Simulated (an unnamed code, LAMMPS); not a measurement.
## Amorphous Cd12Hg24S36 (72 atoms): cost and accuracy of settings

One fixed geometry of amorphous Cd12Hg24S36 (72 atoms) is solved on a ladder of settings. A setting counts as converged where the r.m.s. difference of forces stays under 1 % of the r.m.s. force.

Program: the unnamed code. Level of theory: Kohn-Sham DFT, PBE, PAW (set soft_2, large core), plane waves. Results are calculated unless marked as measured.

Most raw output is cut from this account.

**1. Starting point**

The cell holds 72 atoms: 12 Cd, 24 Hg and 36 S. Its edges and angles: a = 12.348 Å, b = 12.348 Å, c = 12.348 Å, α = 90.0°, β = 90.0°, γ = 90.0°. 72 atoms (12 Cd, 24 Hg, 36 S) placed at random at 6.45 g/cm³, melted at 2500 K for 10 ps at fixed volume with the Stillinger-Weber II-VI potential (Zhou et al., Phys. Rev. B 88, 085309 (2013)). Quenched from 2500 K to 100 K at 100 K/ps and fixed volume, held 5 ps, then minimised at fixed cell.

What the set-up can't give: The quench rate of 100 K/ps is many orders above laboratory rates, so the cell is likely richer in defects and strain than a real sample. The network of bonds at the start is that of the classical potential that made the cell, and needn't be the one that DFT or experiment would give. Only the Γ point is sampled in the main run, in a cell whose shortest periodic width is 12 Å. Spin–orbit coupling is left out, which matters for the levels of the heavy elements.

**2. The classical run that made the cell**

A classical potential supplies the starting structure, since it reaches far longer times than DFT.

This step: classical MD, Stillinger-Weber II-VI potential (Zhou et al., Phys. Rev. B 88, 085309 (2013)) (LAMMPS 22 Jul 2025 - Update 4).

The input, in.lmp:

```
# melt-quench of Cd12Hg24S36
units metal
atom_style atomic
boundary p p p
region box block 0 12.3485 0 12.3485 0 12.3485
create_box 3 box
mass 1 112.4140   # Cd
mass 2 200.5920   # Hg
mass 3 32.0600   # S
create_atoms 1 random 12 76850 NULL overlap 2.14 maxtry 2000
create_atoms 2 random 24 76857 NULL overlap 2.14 maxtry 2000
create_atoms 3 random 36 76864 NULL overlap 2.14 maxtry 2000
pair_style sw
pair_coeff * * CdTeZnSeHgS0.sw Cd Hg S
neigh_modify delay 0 every 1 check yes
thermo_style custom step time temp pe press density
thermo_modify norm yes
timestep 0.001
thermo 100
min_style cg
minimize 1e-4 1e-4 200 2000
reset_timestep 0
velocity all create 2500 76851 mom yes dist gaussian
fix lim all nve/limit 0.05
fix lan all langevin 2500 2500 0.1 76852 zero yes
thermo 500
run 1000 post no
unfix lim
unfix lan
thermo 1666
fix md all nvt temp 2500 2500 0.1
run 10000 post no
unfix md
thermo 2400
fix md all nvt temp 2500 100 0.1
run 24000 post no
unfix md
thermo 2500
fix md all nvt temp 100 100 0.1
run 5000 post no
unfix md
thermo 100
min_style cg
minimize 0 1e-3 2000 20000
write_dump all custom glass.dump id type xs ys zs modify sort id
```

Run with:

```sh
$ lmp -in in.lmp -log none -nocite
```

**3. Plane-wave single point**

The first run fixes the reference, at a cutoff of 420 eV.

The input, input.yaml:

```yaml
crystal:
  lattice:
    - [12.3485, 0.0, 0.0]
    - [0.0, 12.3485, 0.0]
    - [0.0, 0.0, 12.3485]
  atoms:
    - { symbol: Cd, position: [0.95293, 0.02792, 0.09141] }
    - { symbol: Cd, position: [0.7258, 0.09152, 0.69419] }
    - { symbol: Cd, position: [0.23364, 0.39629, 0.70807] }
    - { symbol: Cd, position: [0.70893, 0.85349, 0.9387] }
    - { symbol: Cd, position: [0.2063, 0.09618, 0.88174] }
    - { symbol: Cd, position: [0.21351, 0.73697, 0.54088] }
    - { symbol: Cd, position: [0.3605, 0.56275, 0.16679] }
    - { symbol: Cd, position: [0.83924, 0.55418, 0.68648] }
[... 60 atom lines left out ...]
    - { symbol: S, position: [0.986, 0.21546, 0.18284] }
    - { symbol: S, position: [0.49578, 0.46422, 0.05127] }
    - { symbol: S, position: [0.4936, 0.59597, 0.58136] }
    - { symbol: S, position: [0.75386, 0.24568, 0.09011] }
kpoints:
  mp_grid: { grid: [1, 1, 1] }
hamiltonian:
  xc: pbe
  pseudopotentials: { kind: paw, core: large }
scf:
  occupations: { method: fermi_dirac, width: 0.025 }
output:
  forces: true
  stress: true
  populations: true
  dos:
    method: { smearing: { sigma: 0.15 } }
    de: 0.1
    projected: { site_lists: { Cd: [Cd], Hg: [Hg], S: [S] } }
  eigenvalues: true
  write_density: true
  write_potential: true
  volumetric_format: npy
  elf: true
```

Run with:

```sh
$ dft run input.yaml --threads 4 --pin off --max-ram 8192MiB --backend cpu --events-out ev --progress --plain --runs-dir out
```

Elapsed: 82 s, on 4 threads of Arm Neoverse N1, shared host; peak memory 2.7 GiB.

The program notes that potentials were chosen by core size.

The run gave:

| Quantity | Value |
| --- | --- |
| free energy | -395734.3089 eV |
| free energy per atom | -5496.3098 eV/atom |
| SCF cycles | 18 |
| pressure | -0.4484 GPa |
| r.m.s. force component | 0.4335 eV/Å |
| longest force | 1.695 eV/Å |
| Fermi energy | 6.698 eV |
| levels partly filled by over 2 per cent | 4 |
| spilling of the projection | 0.009201 |

The r.m.s. force component of 0.43 eV/Å and the pressure of -0.45 GPa set the scale for the differences below.

**4. Small-core PAW**

The potentials are swapped, which tests an error that a higher cutoff doesn't remove. The valence count goes from 744 to 936 electrons, so the frozen core changes too.

This step: Kohn-Sham DFT, PBE, PAW (set soft_2), plane waves (unnamed code).

Edit input.yaml of step 3 so:

```diff
@@ -11,3 +11,3 @@
   xc: pbe
-  pseudopotentials: { kind: paw, core: large }
+  pseudopotentials: { kind: paw }
 scf:
@@ -23,5 +23 @@
   eigenvalues: true
-  write_density: true
-  write_potential: true
-  volumetric_format: npy
-  elf: true
```

Wall time 90 s (4 threads); peak memory 3 GiB.

Forces differ from the reference by 0.73 meV/Å r.m.s., 0.17 % of their size.

**5. Functional LDA (small core)**

LDA has no gradient correction and tends to overbind. Besides, the potentials change from large to small cores.

This step: Kohn-Sham DFT, LDA, PAW (set soft_2), plane waves (unnamed code).

input.yaml, the sections that differ from step 4:

```yaml
hamiltonian:
  xc: lda
output:
  forces: true
  stress: true
  populations: intrinsic
  dos:
    method: { smearing: { sigma: 0.08 } }
    de: 0.1
    projected: { site_lists: { Cd: [Cd], Hg: [Hg], S: [S] } }
  eigenvalues: true
# crystal, kpoints, scf: as in step 4
```

Run time: 88 s. Hardware: 4 threads; peak memory 2.8 GiB.

Keys that differ from the reference: hamiltonian.pseudopotentials.core removed, hamiltonian.pseudopotentials.kind removed and hamiltonian.xc = "lda".

Forces differ from the reference by 83 meV/Å r.m.s., 19 % of their size; the pressure by -4.9 GPa.

**6. Cutoff 200 eV**

The basis is cut, and this run measures the price in accuracy. It goes from 420 to 200 eV.

This step: Kohn-Sham DFT, PBE, PAW (set soft_2, large core), plane waves (unnamed code).

input.yaml, the sections that differ from step 5:

```yaml
hamiltonian:
  xc: pbe
  pseudopotentials: { kind: paw, core: large }
output:
  forces: true
  stress: true
  populations: true
  dos:
    method: { smearing: { sigma: 0.1 } }
    de: 0.1
    projected: { site_lists: { Cd: [Cd], Hg: [Hg], S: [S] } }
  eigenvalues: true
basis:
  ecutwfc: "200 eV"
# crystal, kpoints, scf: as in step 5
```

Elapsed: 32 s, on 4 threads; peak memory 1.1 GiB.

The program notes that the cutoff lies under the one recommended for these potentials.

Forces differ from the reference by 56 meV/Å r.m.s., 13 % of their size, far over a tolerance of 1 %; the energy by +4134 meV/atom and the pressure by -0.19 GPa. The setting is coarser than the default on purpose.

**7. Dispersion D3(BJ)+ATM**

Semilocal functionals miss long-range dispersion, so a term for it is added. Such a term doesn't depend on the density, so the levels stay.

This step: Kohn-Sham DFT, PBE+D3(BJ) with three-body term, PAW (set soft_2, large core), plane waves (unnamed code).

input.yaml, the sections that differ from step 6:

```yaml
hamiltonian:
  xc: pbe
  pseudopotentials: { kind: paw, core: large }
  dispersion: d3bjatm
output:
  forces: true
  stress: true
  populations: intrinsic
  dos:
    method: { smearing: { sigma: 0.15 } }
    de: 0.1
    projected: { site_lists: { Cd: [Cd], Hg: [Hg], S: [S] } }
  eigenvalues: true
# crystal, kpoints, scf: as in step 6
# basis: removed
```

Run time: 77 s. Hardware: 4 threads; peak memory 2.7 GiB.

Forces differ from the reference by 10 meV/Å r.m.s., 2.4 % of their size; the pressure by -1.8 GPa.

**8. K-mesh 2×2×2**

Large cells are often run on few k-points; this run checks whether the reference had enough.

This step: Kohn-Sham DFT, PBE, PAW (set soft_2, large core), plane waves (unnamed code).

input.yaml, the sections that differ from step 7:

```yaml
kpoints:
  mp_grid: { grid: [2, 2, 2] }
hamiltonian:
  xc: pbe
  pseudopotentials: { kind: paw, core: large }
output:
  forces: true
  stress: true
  populations: true
  dos:
    method: { smearing: { sigma: 0.08 } }
    de: 0.1
    projected: { site_lists: { Cd: [Cd], Hg: [Hg], S: [S] } }
  eigenvalues: true
# crystal, scf: as in step 7
```

Wall time 12 min (4 threads); peak memory 6.5 GiB; 46 min of CPU time.

The program notes that it cut back its work space to fit the memory limit.

Forces differ from the reference by 66 meV/Å r.m.s., 15 % of their size, far over a tolerance of 1 %; the energy by -4.3 meV/atom and the pressure by -0.087 GPa. It took 12 min and 18 cycles; the reference's time can't be set against it, since the two runs asked for unlike analyses. This is the tighter run, so the reference isn't converged in this setting (nor is this run shown to be).

**9. Cutoff 600 eV**

A higher cutoff tests whether the basis of the reference is converged. It goes from 420 to 600 eV.

input.yaml, the sections that differ from step 8:

```yaml
kpoints:
  mp_grid: { grid: [1, 1, 1] }
output:
  forces: true
  stress: true
  populations: true
  dos:
    method: { smearing: { sigma: 0.15 } }
    de: 0.1
    projected: { site_lists: { Cd: [Cd], Hg: [Hg], S: [S] } }
  eigenvalues: true
basis:
  ecutwfc: "600 eV"
# crystal, hamiltonian, scf: as in step 8
```

Wall time 2 min (4 threads); peak memory 4 GiB; 7.8 min of CPU time.

Forces differ from the reference by 0.23 meV/Å r.m.s., 0.052 % of their size, well within a tolerance of 1 %; the energy by -1.1 meV/atom. It took 2 min and 18 cycles; the reference's time can't be set against it, since the two runs asked for unlike analyses.

**10. Changed: total_charge = 1**

Changed here: total_charge = 1.

Edit input.yaml of step 9 so:

```diff
@@ -19,3 +19,3 @@
   dos:
-    method: { smearing: { sigma: 0.15 } }
+    method: { smearing: { sigma: 0.08 } }
     de: 0.1
@@ -23,3 +23,2 @@
   eigenvalues: true
-basis:
-  ecutwfc: "600 eV"
+total_charge: 1
```

Wall time 75 s (4 threads); peak memory 2.7 GiB; 4.9 min of CPU time.

Forces differ from the reference by 32 meV/Å r.m.s., 7.4 % of their size.

**11. All settings compared**

Each row is set against the plane-wave reference (Kohn-Sham DFT, PBE, PAW (set soft_2, large core), plane waves; r.m.s. force component 0.434 eV/Å). Energies are set beside the reference only for runs with its functional, potentials and electron count. The program adds a Pulay correction for the finite basis to its stress, so pressure follows the cutoff otherwise than in a code without one. Times are for 4 threads of Arm Neoverse N1, shared host. The reference's time includes ELF and grids, which some other runs skip.

| run | Δ force, r.m.s. (meV/Å) | share of r.m.s. force (%) | Δ energy (meV/atom) | Δ pressure (GPa) | cycles | time | host memory (GiB) |
| --- | --- | --- | --- | --- | --- | --- | --- |
| reference | - | - | - | - | 18 | 82 s | 2.7 |
| small-core PAW | 0.726 | 0.167 | - | 0.0112 | 16 | 90 s | 3.0 |
| functional LDA (small core) | 83.2 | 19.2 | - | -4.88 | 16 | 88 s | 2.8 |
| cutoff 200 eV | 56.2 | 13.0 | 4134 | -0.192 | 20 | 32 s | 1.1 |
| dispersion D3(BJ)+ATM | 10.3 | 2.38 | - | -1.75 | 18 | 77 s | 2.7 |
| k-mesh 2×2×2 | 65.8 | 15.2 | -4.33 | -0.0872 | 18 | 12 min | 6.5 |
| cutoff 600 eV | 0.225 | 0.0519 | -1.09 | -0.0024 | 18 | 2 min | 4.0 |
| total_charge = 1 | 32.0 | 7.39 | - | - | 17 | 75 s | 2.7 |

**12. What the reference run shows**

The comparisons rest on this run, so its electronic structure is set out here.

Length of the force by element:

| element | coordination | atoms | mean length of the force (eV/Å) | spread | least | most |
| --- | --- | --- | --- | --- | --- | --- |
| Cd | all | 12 | 0.466 | 0.217 | 0.0694 | 0.855 |
| Hg | all | 24 | 0.623 | 0.238 | 0.211 | 1.06 |
| S | all | 36 | 0.767 | 0.392 | 0.213 | 1.69 |

Löwdin charges by element (they lack the spilled electrons, 0.095 e an atom on average):

| element | coordination | atoms | mean charge (e) | spread | least | most |
| --- | --- | --- | --- | --- | --- | --- |
| Cd | all | 12 | 1.20 | 0.0578 | 1.08 | 1.26 |
| Hg | all | 24 | 0.877 | 0.129 | 0.492 | 1.08 |
| S | all | 36 | -0.794 | 0.138 | -1.00 | -0.456 |

States in the cell by windows of 1 eV, zero at the Fermi level; the larger projections on atomic orbitals stand beside the total:

| from (eV) | to (eV) | total | Hg d | S p | Cd d | Hg s |
| --- | --- | --- | --- | --- | --- | --- |
| -10 | -9 | 0.0 | 0.0 | 0.0 | 0.0 | 0.0 |
| -9 | -8 | 81.4 | 1.4 | 2.8 | 76.2 | 0.3 |
| -8 | -7 | 69.0 | 26.6 | 4.1 | 36.3 | 0.9 |
| -7 | -6 | 191.6 | 176.0 | 9.2 | 2.0 | 1.8 |
| -6 | -5 | 28.6 | 19.1 | 4.5 | 0.4 | 3.6 |
| -5 | -4 | 37.5 | 4.8 | 18.0 | 0.5 | 9.4 |
| -4 | -3 | 33.1 | 2.2 | 22.9 | 0.5 | 3.6 |
| -3 | -2 | 50.5 | 2.8 | 42.1 | 0.8 | 1.7 |
| -2 | -1 | 50.1 | 2.6 | 42.2 | 0.8 | 1.8 |
| -1 | 0 | 33.9 | 1.1 | 27.5 | 0.3 | 2.5 |
| 0 | 1 | 25.0 | 0.4 | 14.9 | 0.1 | 6.5 |
| 1 | 2 | 20.2 | 0.2 | 8.8 | 0.0 | 7.3 |
| 2 | 3 | 18.9 | 0.1 | 5.3 | 0.0 | 3.0 |
| 3 | 4 | 27.3 | 0.1 | 4.3 | 0.0 | 1.0 |
| 4 | 5 | 33.6 | 0.1 | 2.1 | 0.0 | 0.6 |

Between -26 and -10 eV lie 72 more states.

The stored curve holds about 648 of the 744 electrons; the rest, give or take the few that broadening carries across the Fermi level, lie in deeper levels below its range.

The levels nearest the highest filled one (over half full), pooled over k-points and spins:

| level less the highest filled one (eV) | occupation |
| --- | --- |
| -0.380 | 2 |
| -0.304 | 2 |
| -0.229 | 2 |
| -0.207 | 2 |
| -0.0792 | 1.94 |
| 0 | 1.19 |
| 0.0363 | 0.511 |
| 0.0518 | 0.312 |
| 0.110 | 0.036 |
| 0.153 | 0.007 |
| 0.208 | 0.001 |
| 0.396 | 0 |

Valence density in the ac plane at fractional y = 0.566, with atoms of Cd and Hg and S within 0.2 Å of it. It is the smooth field of the valence electrons, not physical close to the nuclei.

Values in e/Å³, 13 rows by 16 columns, each cell a mean:
```
 0  1  1  0  0  0  0  0  0  6  4  0  0  0  0  0
 0  3  3  0  0  0  0  0  1 10  6  0  0  0  0  0
 0  1  1  0  0  0  0  0  0  0  0  0  0  0  0  0
 0  0  0  0  1  1  0  0  0  0  0  0  2  9  2  0
 0  0  0  0  1  0  0  1  1  0  0  0  1  8  2  0
 0  0  0  0  0  0  0  1  1  0  0  0  0  0  0  0
 0  0  0  0  0  0  0  0  0  0  0  1  0  0  0  0
 0  0  0  0  0  0  0  0  0  0  1  3  2  0  0  0
 0  0  0  0  0  0  0  1  0  0  1  2  1  0  0  0
 0  0  0  0  0  0  0  0  0  0  0  0  0  0  0  0
 0  0  0  0  1 11  8  0  0  0  0  0  0  0  0  0
 1  1  0  0  0  4  3  0  0  0  0  0  0  0  0  1
 1  1  0  0  0  0  0  0  0  0  0  0  0  0  0  1
```
Columns run along a (12.3 Å), rows up along c (12.3 Å). Atoms in or near the plane, at fractional coordinates: Cd at (0.36, 0.17), Cd at (0.84, 0.69), Cd at (0.61, 0.91), Hg at (0.71, 0.39), Hg at (0.12, 0.87), S at (0.02, 0.07).

Electrostatic potential energy in the ac plane at fractional y = 0.566, with atoms of Cd and Hg and S within 0.2 Å of it. With pseudopotentials it is smooth inside the atoms' cores, unlike the true potential.

Ten even steps from '0' (-31 eV) to '9' (12 eV), each cell a mean:
```
99888899999999999987545689999999999
98621368999999999974212479999999999
96100017999999999974212479999999999
97100027999999999986444689999999999
98632378999999999999888999999999999
99988999877899999999999999986567899
99999998522589999999999999853224799
99999998400489999999999999742113689
99999999766799986458999999864335799
99999999999999850004899999988778999
99999999999999961015899999999999999
99999999999999987678999999999999999
99999999999999999999998754589999999
98788999999999988899996100038999999
98888999999999865689985000017999999
99999999999999865689997300158999999
99999999999999988899999876789999999
99999999999878899999999999999999999
99999999987433579999999999999999999
99999999985211358999999999999999999
45799999985322368999999999998899986
10279999998655689999999999999999961
11179999999988999999999999999999950
34689999999999999999888999999999985
```
Columns run along a (12.3 Å; values clipped at the 3rd and 97th percentile), rows up along c (12.3 Å). Atoms in or near the plane, at fractional coordinates: Cd at (0.36, 0.17), Cd at (0.84, 0.69), Cd at (0.61, 0.91), Hg at (0.71, 0.39), Hg at (0.12, 0.87), S at (0.02, 0.07).

Mean Löwdin charges: Cd +1.20, Hg +0.88, S -0.79 e (they miss 0.92 % of the electrons, so they add up to more than the cell's charge). Within 0.4 eV of the Fermi level the largest share is S p (80 % of the projected weight).

(Continued in part 2 of 2.)

[Logs are printed without paths, hosts, clocks, repeated set-up lines and the standing remarks that a program may print on its own settings, such as how far it seeks lower states.]

[Hosts, paths, dates, database ids (printed as entryN), source tags and the programs' standing remarks are cut or masked in the printed files.]
